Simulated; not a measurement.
Entries from a set of simulations; values are calculated unless marked as measured.

### TlCl (Pm-3m): the cell at rest

It takes space group Pm-3m (No. 221, cubic). Conventional cell: a = 3.694 Å, b = 3.694 Å, c = 3.694 Å, α = 90.00°, β = 90.00°, γ = 90.00°. Nearest to Tl lie 8 Cl at 3.20 Å. Nearest to Cl lie 8 Tl at 3.20 Å. Farther neighbours and most contacts between anions are not listed.

```xyz
2
Lattice="3.6941 0.0000 0.0000 0.0000 3.6941 0.0000 0.0000 0.0000 3.6941" Properties=species:S:1:pos:R:3 pbc="T T T"
Tl    0.0000    0.0000    0.0000
Cl    1.8470    1.8470    1.8470
```

- method: DFT LDA, scalar-relativistic, plane waves, PAW; PAW set soft_1
- program: unnamed code
- settings of one run: cutoff 420 eV, 12×12×12 k-mesh, fixed occupations, PAW set soft 1
- cost: 5 runs, 6.7 s in all on 4 threads of Arm Neoverse V2, shared host (the runs of this entry)
- notes: The database entry behind the starting cell differs from later determinations by our own check (0.1 to 0.3 % short, probably kX units). Spin-orbit coupling is left out, which can matter for the heavy elements here. The PAW files were made for PBE and serve the other functionals too.
- space group after relaxation (within 0.01 Å): Pm-3m
- lattice constant a: 3.694 Å
- lattice constant b: 3.694 Å
- lattice constant c: 3.694 Å
- volume per atom: 25.2 Å³
- gap on the k-mesh: 1.58 eV

The forces vanish by symmetry and the pressure is -0.005 GPa, within the tolerances set. The cell now holds 25.21 Å³/atom. The relaxation keeps the symmetry of its start, so it says nothing on stability against lower symmetry.

[Logs are printed without paths, hosts, clocks, repeated set-up lines and the standing remarks that a program may print on its own settings, such as how far it seeks lower states.]

[Hosts, paths, dates, database ids (printed as entryN), source tags and the programs' standing remarks are cut or masked in the printed files.]
